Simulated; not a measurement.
# Charge state −1 of H_i (bond centre, by O) in Al2O3 (R-3c), part 3 of 3

How does the lattice of Al2O3 (R-3c) respond to H_i (bond centre, by O) at charge −1, and which states lie at the filling edge? The model is a cell of 80 host atoms with 1 H put in.

Plane-wave PAW DFT, PBEsol; relaxation and single points of a defect supercell at fixed charge in a uniform background.

So far. Step 3 (Single point): Under PBEsol at one point at (¼, ¼, ¼), the highest filled state is spread over 4 of 81 atoms, and the lowest empty one, 3.64 eV above it, is spread over 79 of 81 atoms.

## 4. A variation

Level of this step: plane-wave PAW DFT, PBEsol; relaxation of a defect supercell at fixed charge, one choice changed.

The first relaxation is repeated from another random start, with a change in its input.

File qm1.try0/input.yaml:

```yaml
crystal:
  lattice:
    - [2.38693371, 1.37809682, 4.33826903]
    - [-2.38693371, 1.37809682, 4.33826903]
    - [0.0, -2.75619364, 4.33826903]
  atoms:
    - { symbol: Al, position: [0.64792089, 0.64792089, 0.64792089] }
    - { symbol: Al, position: [0.85207911, 0.85207911, 0.85207911] }
    - { symbol: Al, position: [0.14792089, 0.14792089, 0.14792089] }
    - { symbol: Al, position: [0.35207911, 0.35207911, 0.35207911] }
    - { symbol: O, position: [0.44414023, 0.05585977, 0.75] }
    - { symbol: O, position: [0.94414023, 0.25, 0.55585977] }
    - { symbol: O, position: [0.05585977, 0.75, 0.44414023] }
    - { symbol: O, position: [0.75, 0.44414023, 0.05585977] }
    - { symbol: O, position: [0.25, 0.55585977, 0.94414023] }
    - { symbol: O, position: [0.55585977, 0.94414023, 0.25] }
  supercell: [2, 2, 2]
  defects:
    - { interstitial: { symbol: H, position: [0.525524, 0.35206, 0.448988] } }
total_charge: -1
basis:
  ecutwfc: 420
  xc_grid: 2
hamiltonian:
  xc: pbesol
kpoints:
  mp_grid: { grid: [1, 1, 1], shift: [0.25, 0.25, 0.25] }
scf:
  occupations: { method: fermi_dirac, width: 0.01 }
  max_iter: 80
output:
  forces: true
  charged_corrections:
    epsilon: [3.3, 3.3, 3.26]
    static_epsilon: [9.72, 9.72, 11.81]
    defect_position: [0.525524, 0.35206, 0.448988]
relax:
  f_tol: 0.02
  max_steps: 40
  random_displacement: { seed: 7671 }
magnetization:
  spin_polarized: true
  initial_magnetization: 2
```

The run is started by

```bash
dft run input.yaml --threads 2 --pin off --max-ram 3768MiB --backend cpu --events-out ev --progress --plain --runs-dir out
```

Numbers of over 12 decimals in the logs are rounded to 6 here.

What it wrote:

```text
[...]
Crystal: 81 atoms, lattice volume = 684.980 Å³
Basis set: ecut = 420 eV, 13367 PW (Γ), exchange–correlation on 144×144×144 points (8 copies of the dense FFT grid, shifted against one another)
Bands: 275, of which v1, the nominal top of the filled ones, is band 193 counted from 1 (192 counted from 0)
Symmetry: 1 space group operations
k-points: 1
[...]
Starting moments: Σ|m| = 2 μB on 81 of 81 sites
[...]
SCF iter   1: F=—  HF=-43838.188440 eV  |F-HF|=—  |Δ(HF+E_count)|=         —  Δρ=5.71e-2 (↑5.62e-2 ↓5.71e-2)  dr2=8.51e1  dr2_m=7.24e-2  M=2.000 μB ∫|m|=2.000 μB  β_m=1.00  ethr=3.10e-3  ⟨swp⟩=7.0  Hψ=2492  notcnv=0  defer=130
[...]
spin=Collinear: Resta preconditioning applied to the charge; magnetization (m = ρ↑ − ρ↓) channel mixes plain (no charge-response kernel on spin).
SCF iter   2: F=—  HF=-43820.095139 eV  |F-HF|=—  |Δ(HF+E_count)|=         —  Δρ=2.89e-2 (↑2.81e-2 ↓2.89e-2)  dr2=2.14e1  dr2_m=7.29e-2  M=0.000 μB ∫|m|=0.219 μB  β_m=0.30  ethr=3.10e-3  ⟨swp⟩=2.0  Hψ=1012  notcnv=0  defer=152
[...]
SCF iter   7: F=—  HF=-43813.849671 eV  |F-HF|=—  |Δ(HF+E_count)|=   6.35e-3  Δρ=8.52e-4 (↑6.79e-4 ↓8.52e-4)  dr2=1.02e-3  dr2_m=3.28e-3  M=0.000 μB ∫|m|=0.071 μB  β_m=0.30  ethr=2.02e-6  ⟨swp⟩=2.5  Hψ=950  notcnv=0  defer=152
[...]
spin-set hold released at iteration 7 (site moments contracting): the magnetisation degrees of freedom join the quasi-Newton model from the next iteration; the mixer history was flushed
SCF iter   8: F=—  HF=-43813.851640 eV  |F-HF|=—  |Δ(HF+E_count)|=   1.97e-3  Δρ=6.19e-4 (↑5.35e-4 ↓6.19e-4)  dr2=5.14e-4  dr2_m=1.88e-3  M=0.000 μB ∫|m|=0.056 μB  β_m=0.65  ethr=2.63e-7  ⟨swp⟩=2.5  Hψ=789  notcnv=0  defer=152
[...]
SCF iter  12: F=-43813.854620 eV  HF=-43813.854620 eV  |F-HF|=8.34e-9  |Δ(HF+E_count)|=   1.27e-7  Δρ=2.55e-6 (↑1.81e-6 ↓2.55e-6)  dr2=6.59e-8  dr2_m=1.39e-8  M=0.000 μB ∫|m|=0.000 μB  ethr=4.16e-10  ⟨swp⟩=3.0  Hψ=1234  notcnv=0
WARN: the starting moments were not kept: the SCF closed with an absolute magnetisation of 3.3e-4 μB, where they sum to 2 μB in size (81 sites). That is at most 0.1 of that sum. [...]
SCF 1 converged in 12 iterations: F = -43813.854620 eV  dr2 = 6.59e-8
[...]
relax step   1: F+E_penalty+E_count = -43813.85461967 eV  Δ(F+E_penalty+E_count) = +0.000e0 eV  max|allowed force component| = 2.984e1 eV/Å  Δτ_max = 0.0000 Å  (12 SCF iters, dr2 threshold 1.00e-5 eV, accepted)
[...]
relax step   2: F+E_penalty+E_count = -43820.85756191 eV  Δ(F+E_penalty+E_count) = -7.003e0 eV  max|allowed force component| = 1.582e1 eV/Å  Δτ_max = 0.1070 Å  (6 SCF iters, dr2 threshold 1.00e-4 eV, accepted)
[...]
relax step   5: F+E_penalty+E_count = -43828.74075016 eV  Δ(F+E_penalty+E_count) = -1.094e0 eV  max|allowed force component| = 3.667e0 eV/Å  Δτ_max = 0.1965 Å  (6 SCF iters, dr2 threshold 1.00e-4 eV, accepted)
[...]
relax step  10: F+E_penalty+E_count = -43830.89150982 eV  Δ(F+E_penalty+E_count) = -2.847e-1 eV  max|allowed force component| = 8.891e-1 eV/Å  Δτ_max = 0.1958 Å  (5 SCF iters, dr2 threshold 1.00e-4 eV, accepted)
[...]
relax step  14: F+E_penalty+E_count = -43831.57141733 eV  Δ(F+E_penalty+E_count) = -1.106e-4 eV  max|allowed force component| = 5.636e-3 eV/Å  Δτ_max = 0.0022 Å  (5 SCF iters, accepted)
NSCF: frozen V_eff on 1 k-points
[...]
SCF converged after 5 iterations
Magnetization: 0.0000 μB (193.0000 up, 193.0000 down)
Absolute magnetization: 0.0000 μB (∫|ρ↑−ρ↓|, with the PAW one-centre terms)
[...]
Per-site moments (μB) at R_I (Å): [(1.4047345788791873e-10, 0.779133), (-6.109046666623845e-10, 0.689773), (5.184486379477118e-10, 0.766762), [... 78 left out ...]
Free energy (F): -43831.571417 eV
[...]
Internal energy: -43831.571417 eV  (E = F + TS)
E sigma→0 (E₀):  -43831.571417 eV
Fermi energy:    12.190873 eV
[...]
--- Forces (eV/Å), atoms counted from 1 ---
  atom   1  Al     0.00143926     0.00041263     0.00436414
  atom   2  Al     0.00083487     0.00004153    -0.00245308
  [... 15 atoms left out ...]
  atom  18  O      0.00079284    -0.00158566    -0.00220370
  [... 1 atom left out ...]
  atom  20  O     -0.00012650     0.00172609     0.00204041
  [... 5 atoms left out ...]
  atom  26  O     -0.00017181    -0.00181846     0.00188546
  [... 14 atoms left out ...]
  atom  41  Al    -0.00527562    -0.00213071    -0.00107214
  [... 5 atoms left out ...]
  atom  47  O     -0.00014668     0.00147263    -0.00170126
  [... 1 atom left out ...]
  atom  49  O     -0.00164885    -0.00058142     0.00249568
  [... 3 atoms left out ...]
  atom  53  Al    -0.00296302     0.00092772    -0.00093271
  atom  54  Al    -0.00563595     0.00220016    -0.00361198
  [... 26 atoms left out ...]
  atom  81  H     -0.00013989     0.00010589    -0.00045477
  max |Σ_I F_I| component: 7.70e-6 eV/Å
[...]
--- Band table (eV) ---
[...]
--- The result so far, ahead of a search for a lower minimum behind the relaxation; the run's own can be another ---
--- Relaxed structure (14 steps of the walk, 14 accepted, 0 SCFs on fresh bases) ---
  F+E_penalty+E_count = -43831.57141733 eV   max|allowed force component| = 5.636e-3 eV/Å
  atoms:
    - { symbol: Al, position: [0.328277, 0.326166, 0.325928] }
    - { symbol: Al, position: [0.436445, 0.434335, 0.434097] }
    [... 15 atoms left out ...]
    - { symbol: O, position: [0.375890, 0.221667, 0.528632] }
    [... 1 atom left out ...]
    - { symbol: O, position: [0.261937, 0.467444, 0.637093] }
    [... 5 atoms left out ...]
    - { symbol: O, position: [0.469577, 0.637320, 0.259583] }
    [... 14 atoms left out ...]
    - { symbol: Al, position: [0.828438, 0.322192, 0.320498] }
    [... 5 atoms left out ...]
    - { symbol: O, position: [0.530987, 0.373773, 0.221423] }
    [... 1 atom left out ...]
    - { symbol: O, position: [0.639440, 0.259825, 0.467211] }
    [... 3 atoms left out ...]
    - { symbol: Al, position: [0.575087, 0.070927, 0.570889] }
    - { symbol: Al, position: [0.678543, 0.170826, 0.674725] }
    [... 26 atoms left out ...]
    - { symbol: H, position: [0.500684, 0.498571, 0.498346] }
    [... 81 atoms left out ...]
```

It took 6.5 min on 2 threads of Arm Neoverse V2, shared host; peak memory 2.1 GiB.

The change under test: free moment. Keys that steer the run, such as step limits, occupations and the start, can differ too, as the input shows.

Relaxation path:

```
step  energy less that of the first step (eV)  largest force component (eV/Å)
   1                                   0.0000                         29.8380
   2                                  -7.0029                         15.8235
   3                                 -12.1900                          4.9474
   4                                 -13.7919                          4.5012
   5                                 -14.8861                          3.6669
   6                                 -15.6432                          2.7758
   7                                 -16.1694                          1.2295
   8                                 -16.5227                          0.7175
   9                                 -16.7522                          0.6876
  10                                 -17.0369                          0.8891
  11                                 -17.4079                          0.9705
  12                                 -17.7131                          0.1198
  13                                 -17.7167                          0.0226
  14                                 -17.7168                          0.0056
```

The atoms that moved most (Å, from the sites as typed, ahead of the random displacement, the mean shift of all atoms taken out):

```csv
atom,dx,dy,dz,length
H81,-0.818,0.055,1.486,1.697
Al73,0.010,-0.001,-0.272,0.272
Al2,0.010,-0.001,0.234,0.235
O49,0.155,0.009,-0.072,0.171
O20,-0.054,-0.131,-0.072,0.159
O26,-0.071,0.120,-0.072,0.157
O57,0.091,-0.122,0.035,0.156
O65,0.075,0.130,0.035,0.154
```

With the change (free moment) the relaxation ends 0.000 eV above the first, level with it.

From the caveats of place-levels on the PBEsol run of this state at one point at (¼, ¼, ¼), each cut to its opening words:

- charge −1: how wide its charge is, is not read beside other atoms or cores, and a band state would take no correction
- charge −1: the far atoms show a dipole or second moment of the defect's charge, for which the correction takes or leaves out 0.121 eV: further moments aren't read, and [...]
- charge −1: its displacements don't fall off away from the defect: farther atoms stand 0.025 Å off the host's places

The relaxation ends 219 meV an atom lower than the displaced start, with a largest force component of 0.0056 eV/Å. The starting moments have collapsed: the run ends non-magnetic.

## 5. Results

| Quantity | Value |
| --- | --- |
| charge | −1 |
| total moment | none, the run has no spin polarisation |
| energy gained in the first finished relaxation of this state as set up | 20.07 eV, from the start as set up |
| largest displacement from the places given at the start | 1.70 Å |
| neighbours of H81 | Al 1.67, Al 1.67, O 2.13, O 2.13, O 2.13, O 2.13, O 2.13, O 2.13 Å |
| correction by place-levels, image charge and alignment (PBEsol) | 0.13 eV |
| highest filled state at the first k-point | spread over 4 of 81 atoms |
| lowest empty state at the first k-point | 3.64 eV above it, spread over 79 of 81 atoms |

In words: At charge −1 the cell relaxes by 20.07 eV from its start (a figure that depends in part on that start) in its first finished relaxation; after the last one (PBEsol) atoms stand up to 1.70 Å from the places given at the start; at the first k-point the highest filled state is spread over 4 of 81 atoms and the lowest empty one lies 3.64 eV above it. place-levels (PBEsol) holds charge −1 at 0 μB, and puts (0/−1) at 3.71 eV (no change of the lowest state) above the valence top, with a gap of 6.03 eV. The energy fell by 20.068 eV from the randomly displaced start; against the sites as typed, H81 ends farthest off, by 1.70 Å, once the mean shift is taken out. H81 ends 1.69 Å from where it was put, so the defect's name tells the start alone. With the change (free moment) the relaxation ends 0.000 eV above the first, level with it. Keep in mind: one k-point off the zone centre stands for the whole zone; PBEsol makes the gap too small and tends to spread out bound carriers.

[Logs are printed without paths, hosts, clocks, repeated set-up lines and the standing remarks that a program may print on its own settings, such as how far it seeks lower states.]

[Hosts, paths, dates, database ids (printed as entryN), source tags and the programs' standing remarks are cut or masked in the printed files.]

[A defect's name tells the site on which it was built; relaxed atoms can leave that site.]

[For some hosts the program warned that the k-mesh of the response run may be too coarse for force constants and the static dielectric constant; such warnings are not shown here.]
